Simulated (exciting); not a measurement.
# Zn K-edge absorption of ZnSe (Stilleite), all-electron BSE

How far do the exchange and direct terms reshape the Zn K edge of ZnSe (Stilleite)?

Program: exciting sodium. Level of theory: X-ray absorption, core-level Bethe-Salpeter equation, exchange and statically screened direct term, Tamm-Dancoff, all-electron LAPW+lo PBE. Results are calculated unless marked as measured.

## Step 1: The structure

It takes space group F-43m (No. 216, cubic). The conventional cell has a = 5.668 Å, b = 5.668 Å, c = 5.668 Å, α = 90.00°, β = 90.00°, γ = 90.00°. Se has 4 Zn at 2.45 Å nearest. Nearest to Zn lie 4 Se at 2.45 Å. Farther neighbours and most contacts between anions are not listed.

As a file:

```
Se Zn
1.0
     0.00000    2.83380    2.83380
     2.83380    0.00000    2.83380
     2.83380    2.83380    0.00000
Se Zn
1 1
Direct
  0.75000 0.75000 0.75000
  0.00000 0.00000 0.00000
```

Differences between curves are given as r.m.s. difference over r.m.s. height.

## Step 2: Ground state

The species files are the program's own, with muffin-tin radii set in the input.

File input.xml:

```
<input>
  <title>ZnSe</title>
  <structure speciespath="." autormt="false" epslat="1.0e-5">
    <crystal>
      <basevect>0.0000000000 5.3551058910 5.3551058910</basevect>
      <basevect>5.3551058910 0.0000000000 5.3551058910</basevect>
      <basevect>5.3551058910 5.3551058910 0.0000000000</basevect>
    </crystal>
    <species speciesfile="Se.xml" rmt="2.259">
      <atom coord="0.7500000000 0.7500000000 0.7500000000"/>
    </species>
    <species speciesfile="Zn.xml" rmt="2.240">
      <atom coord="0.0000000000 0.0000000000 0.0000000000"/>
    </species>
  </structure>
  <groundstate do="fromscratch" xctype="GGA_PBE" ngridk="4 4 4" rgkmax="7" gmaxvr="14" nempty="8" swidth="0.001" maxscl="100" epsengy="1e-5"/>
</input>
```

Started as:

```
$ OMP_NUM_THREADS=1 mpirun -n 2 exciting
```

Numbers of over 12 decimals in the logs are rounded to 6 here.

The log of the run:

```text
EXCITING SODIUM started
********************************************************************************
* Ground-state run starting from atomic densities                              *
********************************************************************************
+ Starting initialization                                                      +
[... lattice and species ...]
 Spin treatment                             :    spin-unpolarised
 Number of Bravais lattice symmetries       :      48
[...]
valence-band maximum at    1      0.0000  0.0000  0.0000
     conduction-band minimum at    1      0.0000  0.0000  0.0000
+ Self-consistent loop stopped                                                 +
 STATE.OUT is written
********************************************************************************
* Groundstate module stopped                                                   *
********************************************************************************
 Total time spent (seconds)                 :        13.89
| EXCITING SODIUM stopped                                                      =
[key lines of the parts left out:]
Total energy                               :     -4226.40481176
Fermi energy                               :         0.14076279
```

Elapsed: 15 s, on 2 MPI ranks of Arm Neoverse V2, shared host.

The mesh shows a gap of 1.26 eV. Core levels (Dirac, from the valence top):

```tsv
atom	level	energy (eV)
Se	2s1/2	-1600.1
Se	2p1/2	-1434.8
Se	2p3/2	-1393.0
Se	3s1/2	-207.1
Se	3p1/2	-150.6
Se	3p3/2	-144.7
Zn	2s1/2	-1154.0
Zn	2p1/2	-1015.8
Zn	2p3/2	-991.9
Zn	3s1/2	-125.2
```

## Step 3: A richer basis for the empty states

Each species file gets more local orbitals, built from u and its energy derivative at 0.15 Ha and u at 0.9 Ha.

input.xml is that of step 2.

File SPECIES.xml, added lines:

```
<lo l="L">  <!-- L = 0, 1, 2 -->
  <wf matchingOrder="0" trialEnergy="0.1500" searchE="false"/>
  <wf matchingOrder="1" trialEnergy="0.1500" searchE="false"/>
  <wf matchingOrder="0" trialEnergy="0.9000" searchE="false"/>
</lo>
```

Started as:

```
$ OMP_NUM_THREADS=1 mpirun -n 2 exciting
```

The log of the run:

```text
EXCITING SODIUM started
********************************************************************************
* Ground-state run starting from atomic densities                              *
********************************************************************************
+ Starting initialization                                                      +
[... lattice and species ...]
 Spin treatment                             :    spin-unpolarised
 Number of Bravais lattice symmetries       :      48
[...]
valence-band maximum at    1      0.0000  0.0000  0.0000
     conduction-band minimum at    1      0.0000  0.0000  0.0000
+ Self-consistent loop stopped                                                 +
 STATE.OUT is written
********************************************************************************
* Groundstate module stopped                                                   *
********************************************************************************
 Total time spent (seconds)                 :        12.55
| EXCITING SODIUM stopped                                                      =
[key lines of the parts left out:]
Total energy                               :     -4226.40550535
Fermi energy                               :         0.14118714
```

Elapsed: 14 s, on 2 MPI ranks.

Against the first ground state the total energy moves by -9 meV an atom and the gap by 0.00 eV.

## Step 4: Screening, kernels and BSE for Zn atom 2

The absorber has 4 Se at 2.45 Å (tetrahedral, site symmetry -43m).

Edit input.xml of step 3 so:

```diff
@@ -15,3 +15,20 @@
   </structure>
-  <groundstate do="fromscratch" xctype="GGA_PBE" ngridk="4 4 4" rgkmax="7" gmaxvr="14" nempty="8" swidth="0.001" maxscl="100" epsengy="1e-5"/>
+  <groundstate do="skip" xctype="GGA_PBE" ngridk="4 4 4" rgkmax="7" gmaxvr="14" nempty="8" swidth="0.001" maxscl="100" epsengy="1e-5"/>
+  <xs xstype="BSE" ngridk="5 5 5" ngridq="5 5 5" vkloff="0.097 0.273 0.493" rgkmax="7" nempty="22" gqmax="3" lmaxapwwf="5" lmaxemat="2" broad="0.03050" tevout="true">
+    <energywindow intv="349.436 351.053" points="439"/>
+    <screening screentype="full" nempty="40"/>
+    <BSE xas="true" xasspecies="2" xasatom="1" xasedge="K" bsetype="singlet" nstlxas="1 18"/>
+    <qpointset>
+      <qpoint>0 0 0</qpoint>
+    </qpointset>
+    <plan>
+      <doonly task="xsgeneigvec"/>
+      <doonly task="writepmatxs"/>
+      <doonly task="scrgeneigvec"/>
+      <doonly task="scrwritepmat"/>
+      <doonly task="screen"/>
+      <doonly task="scrcoulint"/>
+      <doonly task="exccoulint"/>
+    </plan>
+  </xs>
 </input>
```

File input.xml for the last start (plan only):

```
  <plan>
    <doonly task="bse"/>
  </plan>
```

Started as:

```
$ OMP_NUM_THREADS=1 mpirun -n 2 exciting
$ OMP_NUM_THREADS=2 exciting
```

The log of the run:

```text
| EXCITING SODIUM started for task xsgeneigvec ( 301)                          =
One-shot GS runs for BSE calculations
One-shot GS runs for k+qmt/2 grids
Info(xsgeneigvec): Generating eigenvectors for Q-point      1
Info(xsgeneigvec): Generation of eigenvectors finished
| EXCITING SODIUM started for task writepmatxs ( 320)                          =
Info(writepmatxs): Momentum matrix elements finished
| EXCITING SODIUM started for task scrgeneigvec ( 401)                         =
One-shot GS runs for BSE calculations
One-shot GS runs for k+qmt/2 grids
[...]
Info(setup_bse_block): Setting up RR part of hamiltonian
Info(setup_bse_block): Singlet spin state
Info(bse): Diagonalizing RR Hamiltonian (TDA)
Info(bse): Invoking Lapack routine ZHEEVR
      4500 eigen solutions found in the interval:
         i1=       1 i2=    4500
Info(bse): Writing excition energies and oscillator strengths to text file.
Info(makespectrum_dist): Making spectrum using formula for coupling with time reversed AR basis.
Info(makespectrum_dist): Using formalism for vanishing momentum transfer.
Info(writederived): Writing quantities derived from the macroscopic dielectric function.
Info(bselauncher): Spectrum finished for iqmt=  1
Info(bselauncher): All done for BSE type singlet
```

Elapsed: 27 min, on 2 MPI ranks.

Wall time by task: xsgeneigvec 4.8 s, writepmatxs 13 s, scrgeneigvec 3.7 s, scrwritepmat 2 s, screen 3.8 min, scrcoulint 9.8 min, exccoulint 12 min, bse 70 s.

The Zn K spectrum of Zn atom 2 (energy from the Kohn–Sham onset, core level to the lowest empty state found on the meshes used, 9520.64 eV; the ground-state mesh sets it, and the shifted mesh has its lowest transition 0.68 eV above it; Im ε scaled to the maximum of the singlet run; cut below the end of the band set):

```tsv
E (eV)	Im ε
-5.5	0.03
-5.0	0.03
-4.5	0.03
-4.0	0.04
-3.5	0.04
-3.0	0.05
-2.5	0.06
-2.0	0.07
-1.5	0.08
-1.0	0.11
-0.5	0.14
0.0	0.21
0.5	0.32
1.0	0.51
1.5	0.69
2.0	0.75
2.5	0.76
3.0	0.84
3.5	0.96
4.0	1.00
4.5	0.94
5.0	0.85
5.5	0.74
6.0	0.65
6.5	0.61
7.0	0.59
7.5	0.58
8.0	0.58
8.5	0.58
9.0	0.56
9.5	0.54
10.0	0.54
10.5	0.59
11.0	0.65
11.5	0.71
12.0	0.74
12.5	0.70
13.0	0.62
13.5	0.54
14.0	0.49
14.5	0.45
15.0	0.44
15.5	0.44
16.0	0.46
16.5	0.47
17.0	0.47
17.5	0.45
18.0	0.43
18.5	0.42
19.0	0.40
19.5	0.38
20.0	0.37
```

Maxima (height): 3.9 eV (1.00), 12.0 eV (0.74) and 16.7 eV (0.47).

The Hamiltonian has 4500 rows. The lowest groups of eigenvalues and the brightest ones, on the scale above (the program counts from the shifted mesh's onset, 0.68 eV higher). Core spinors bring spin-forbidden partners, so dark means forbidden by spin or by symmetry, and the shifted mesh splits states that symmetry would keep together:

```tsv
energy (eV)	states within 10 meV	relative strength
0.295	2	0.0096
0.611	2	0.0037
0.887	2	0.036
1.076	2	0.24
1.139	2	0.12
1.231	2	0.41
1.307	2	0.45
1.567	2	0.59
1.633	2	0.57
3.677	2	1.00
3.747	4	0.66
3.796	2	0.39
```

## Step 5: Independent particles

Edit input.xml of step 4 so:

```diff
@@ -19,3 +19,3 @@
     <screening screentype="full" nempty="40"/>
-    <BSE xas="true" xasspecies="2" xasatom="1" xasedge="K" bsetype="singlet" nstlxas="1 18"/>
+    <BSE xas="true" xasspecies="2" xasatom="1" xasedge="K" bsetype="IP" nstlxas="1 18"/>
     <qpointset>
@@ -24,9 +24,3 @@
     <plan>
-      <doonly task="xsgeneigvec"/>
-      <doonly task="writepmatxs"/>
-      <doonly task="scrgeneigvec"/>
-      <doonly task="scrwritepmat"/>
-      <doonly task="screen"/>
-      <doonly task="scrcoulint"/>
-      <doonly task="exccoulint"/>
+      <doonly task="bse"/>
     </plan>
```

Started as:

```
$ OMP_NUM_THREADS=2 exciting
```

The log of the run:

```text
| EXCITING SODIUM started for task bse ( 445)                                  =
Info(bselauncher): Init time:    0.731699
Info(bselauncher): Setting up and diagonalizing BSE Hamiltonian.
Info(bselauncher): Using momentum transfer vectors from list :   1 to  1
Info(bselauncher): Distributing qmt-points over   1 processes.
Info(bselauncher): BSE type: IP
Info(bselauncher): Momentum transfer list index: iqmt=  1
Info(bselauncher): Momentum transfer: vqmtl=   0.000   0.000   0.000
Info(bse): Inspecting occupations...
Info(setranges_modxs): Number of non-reduced k-points:      125
[...]
highest unoccupied state:  35
  Opening gap with a scissor of:      0.000/H      0.000/eV
Info(select_transitions): Number of participating transitions:    4500
Info(bse): Selecting transitions...
Info(bse):bsegap (eV):  9521.326074
Info(bse): IP requested, nothing much to do
Info(bse): Writing excition energies and oscillator strengths to text file.
Info(makespectrum_dist): Making spectrum using formula for coupling with time reversed AR basis.
Info(makespectrum_dist): Using formalism for vanishing momentum transfer.
Info(writederived): Writing quantities derived from the macroscopic dielectric function.
Info(bselauncher): Spectrum finished for iqmt=  1
Info(bselauncher): All done for BSE type IP
```

Run time: 1.5 s. Hardware: 2 threads.

Maxima (height): 5.6 eV (0.83), 13.1 eV (0.82) and 17.5 eV (0.57). Against the singlet run the r.m.s. difference is 38 %. Moving the earlier curve by +2.0 eV leaves 18 %. The highest maximum lies at 5.6 eV (0.83), against 3.9 eV (1.00).

## Step 6: Exchange alone

Edit input.xml of step 5 so:

```diff
@@ -19,3 +19,3 @@
     <screening screentype="full" nempty="40"/>
-    <BSE xas="true" xasspecies="2" xasatom="1" xasedge="K" bsetype="IP" nstlxas="1 18"/>
+    <BSE xas="true" xasspecies="2" xasatom="1" xasedge="K" bsetype="RPA" nstlxas="1 18"/>
     <qpointset>
```

Started as:

```
$ OMP_NUM_THREADS=2 exciting
```

The log of the run:

```text
| EXCITING SODIUM started for task bse ( 445)                                  =
Info(bselauncher): Init time:    0.725863
Info(bselauncher): Setting up and diagonalizing BSE Hamiltonian.
Info(bselauncher): Using momentum transfer vectors from list :   1 to  1
Info(bselauncher): Distributing qmt-points over   1 processes.
Info(bselauncher): BSE type: RPA
Info(bselauncher): Momentum transfer list index: iqmt=  1
Info(bselauncher): Momentum transfer: vqmtl=   0.000   0.000   0.000
Info(bse): Inspecting occupations...
Info(setranges_modxs): Number of non-reduced k-points:      125
[...]
Info(setup_bse_block): Setting up RR part of hamiltonian
Info(setup_bse_block): Using RPA approximation
Info(bse): Diagonalizing RR Hamiltonian (TDA)
Info(bse): Invoking Lapack routine ZHEEVR
      4500 eigen solutions found in the interval:
         i1=       1 i2=    4500
Info(bse): Writing excition energies and oscillator strengths to text file.
Info(makespectrum_dist): Making spectrum using formula for coupling with time reversed AR basis.
Info(makespectrum_dist): Using formalism for vanishing momentum transfer.
Info(writederived): Writing quantities derived from the macroscopic dielectric function.
Info(bselauncher): Spectrum finished for iqmt=  1
Info(bselauncher): All done for BSE type RPA
```

The job ended after 70 s (2 threads).

Maxima (height): 5.6 eV (0.83), 13.1 eV (0.82) and 17.5 eV (0.57). The spectrum is that of the independent-particle run within 1 %.

## Step 7: A changed run

In this try the input is made faulty on purpose, to show what that does.

Edit input.xml of step 6 so:

```diff
@@ -16,6 +16,6 @@
   <groundstate do="skip" xctype="GGA_PBE" ngridk="4 4 4" rgkmax="7" gmaxvr="14" nempty="8" swidth="0.001" maxscl="100" epsengy="1e-5"/>
-  <xs xstype="BSE" ngridk="5 5 5" ngridq="5 5 5" vkloff="0.097 0.273 0.493" rgkmax="7" nempty="22" gqmax="3" lmaxapwwf="5" lmaxemat="2" broad="0.03050" tevout="true">
+  <xs xstype="BSE" ngridk="5 5 5" ngridq="5 5 5" vkloff="0.097 0.273 0.493" rgkmax="7" nempty="5" gqmax="3" lmaxapwwf="5" lmaxemat="2" broad="0.03050" tevout="true">
     <energywindow intv="349.436 351.053" points="439"/>
     <screening screentype="full" nempty="40"/>
-    <BSE xas="true" xasspecies="2" xasatom="1" xasedge="K" bsetype="RPA" nstlxas="1 18"/>
+    <BSE xas="true" xasspecies="2" xasatom="1" xasedge="K" bsetype="singlet" nstlxas="1 1"/>
     <qpointset>
@@ -24,3 +24,5 @@
     <plan>
-      <doonly task="bse"/>
+      <doonly task="writepmatxs"/>
+      <doonly task="scrcoulint"/>
+      <doonly task="exccoulint"/>
     </plan>
```

File input.xml for the last start (plan only):

```
  <plan>
    <doonly task="bse"/>
  </plan>
```

Started as:

```
$ OMP_NUM_THREADS=1 mpirun -n 2 exciting
$ OMP_NUM_THREADS=2 exciting
```

The log of the run:

```text
| EXCITING SODIUM started for task writepmatxs ( 320)                          =
Info(writepmatxs): Momentum matrix elements finished
| EXCITING SODIUM started for task scrcoulint ( 440)                           =
Info(scrcoulintlauncher): Setting up screened Coulomb interaction matrix W.
Info(scrcoulintlauncher): Using momentum transfer vectors from list :   1 to  1
Info(scrcoulintlauncher): Calculating screened Coulomb interaction matrix W
Info(scrcoulintlauncher): Momentum transfer list index: iqmt=  1
[...]
Info(setup_bse_block): Setting up RR part of hamiltonian
Info(setup_bse_block): Singlet spin state
Info(bse): Diagonalizing RR Hamiltonian (TDA)
Info(bse): Invoking Lapack routine ZHEEVR
       250 eigen solutions found in the interval:
         i1=       1 i2=     250
Info(bse): Writing excition energies and oscillator strengths to text file.
Info(makespectrum_dist): Making spectrum using formula for coupling with time reversed AR basis.
Info(makespectrum_dist): Using formalism for vanishing momentum transfer.
Info(writederived): Writing quantities derived from the macroscopic dielectric function.
Info(bselauncher): Spectrum finished for iqmt=  1
Info(bselauncher): All done for BSE type singlet
```

The job ended after 3.6 min (2 MPI ranks).

Wall time by task: writepmatxs 8.2 s, scrcoulint 2.8 min, exccoulint 40 s, bse 1.1 s.

The input has a fault: far too few conduction bands in the BSE. The spectrum differs from the singlet run by 96 % r.m.s. The highest maximum lies at 1.8 eV (0.16), against 3.9 eV (1.00). The first bright state moves from 1.08 to 0.94 eV. Transitions to the missing bands are absent and can't mix into the lines that are left.

```tsv
E (eV)	first run	this run
-5.0	0.03	0.00
-4.0	0.04	0.00
-3.0	0.05	0.01
-2.0	0.07	0.01
-1.0	0.11	0.02
0.0	0.21	0.04
1.0	0.51	0.10
2.0	0.75	0.15
3.0	0.84	0.08
4.0	1.00	0.03
5.0	0.85	0.01
6.0	0.65	0.01
7.0	0.59	0.01
8.0	0.58	0.00
9.0	0.56	0.00
10.0	0.54	0.00
11.0	0.65	0.00
12.0	0.74	0.00
13.0	0.62	0.00
14.0	0.49	0.00
15.0	0.44	0.00
16.0	0.46	0.00
17.0	0.47	0.00
18.0	0.43	0.00
19.0	0.40	0.00
20.0	0.37	0.00
```

## Step 8: The levels of theory side by side

```tsv
level	curve passes 0.15 (eV)	highest maximum (eV)	its height
IP	1.3	5.6	0.83
RPA	1.3	5.6	0.83
singlet	-0.4	3.9	1.00
```

```tsv
E (eV)	IP	RPA	singlet
-5.0	0.02	0.02	0.03
-4.0	0.02	0.02	0.04
-3.0	0.03	0.03	0.05
-2.0	0.03	0.03	0.07
-1.0	0.05	0.05	0.11
0.0	0.07	0.07	0.21
1.0	0.12	0.12	0.51
2.0	0.24	0.24	0.75
3.0	0.36	0.36	0.84
4.0	0.51	0.51	1.00
5.0	0.75	0.75	0.85
6.0	0.80	0.80	0.65
7.0	0.67	0.67	0.59
8.0	0.62	0.62	0.58
9.0	0.62	0.62	0.56
10.0	0.57	0.57	0.54
11.0	0.54	0.54	0.65
12.0	0.65	0.65	0.74
13.0	0.81	0.81	0.62
14.0	0.71	0.71	0.49
15.0	0.57	0.57	0.44
16.0	0.54	0.54	0.46
17.0	0.57	0.57	0.47
18.0	0.56	0.56	0.43
19.0	0.53	0.53	0.40
20.0	0.49	0.49	0.37
```

## Step 9: Results

- absorber and edge: Zn K, atom 2
- surroundings: 4 Se at 2.45 Å (tetrahedral, site symmetry -43m)
- first bright state: 1.08 eV from the Kohn–Sham onset, on this mesh
- highest maximum: 3.9 eV
- cost of the BSE run: 27 min on 2 MPI ranks of Arm Neoverse V2, shared host; the last task ran on as many threads

What this shows: Is a core exciton bound? No bright one: the first bright state (over 5 % of the brightest) lies at 1.08 eV from the Kohn–Sham onset and at 0.39 eV from the lowest bare transition of its own mesh; weaker or dark states reach down to 0.29 eV. Exchange alone changes the independent-particle spectrum by 0.0 % r.m.s. A mesh of 125 points doesn't converge binding energies. The kernel cutoff is low for a compact core orbital, so the effect of exchange is a lower bound. The zero comes from the unshifted 4×4×4 ground-state mesh; it is exact only where the band minimum lies on that mesh. The Kohn–Sham onset, 9521 eV, is no photon energy (tabulated edge of the element: 9659 eV): the scale needs a rigid shift. Bands and screening come from semilocal DFT, whose small gap overscreens. Vibrations and energy-dependent lifetimes are left out. The structure is a published determination, not relaxed.

[Banner, clock and machine lines of the logs are left out without a mark of their own.]

[Logs are printed without paths, hosts, clocks, repeated set-up lines and the standing remarks that a program may print on its own settings, such as how far it seeks lower states.]

[Hosts, paths, dates, database ids (printed as entryN), source tags and the programs' standing remarks are cut or masked in the printed files.]
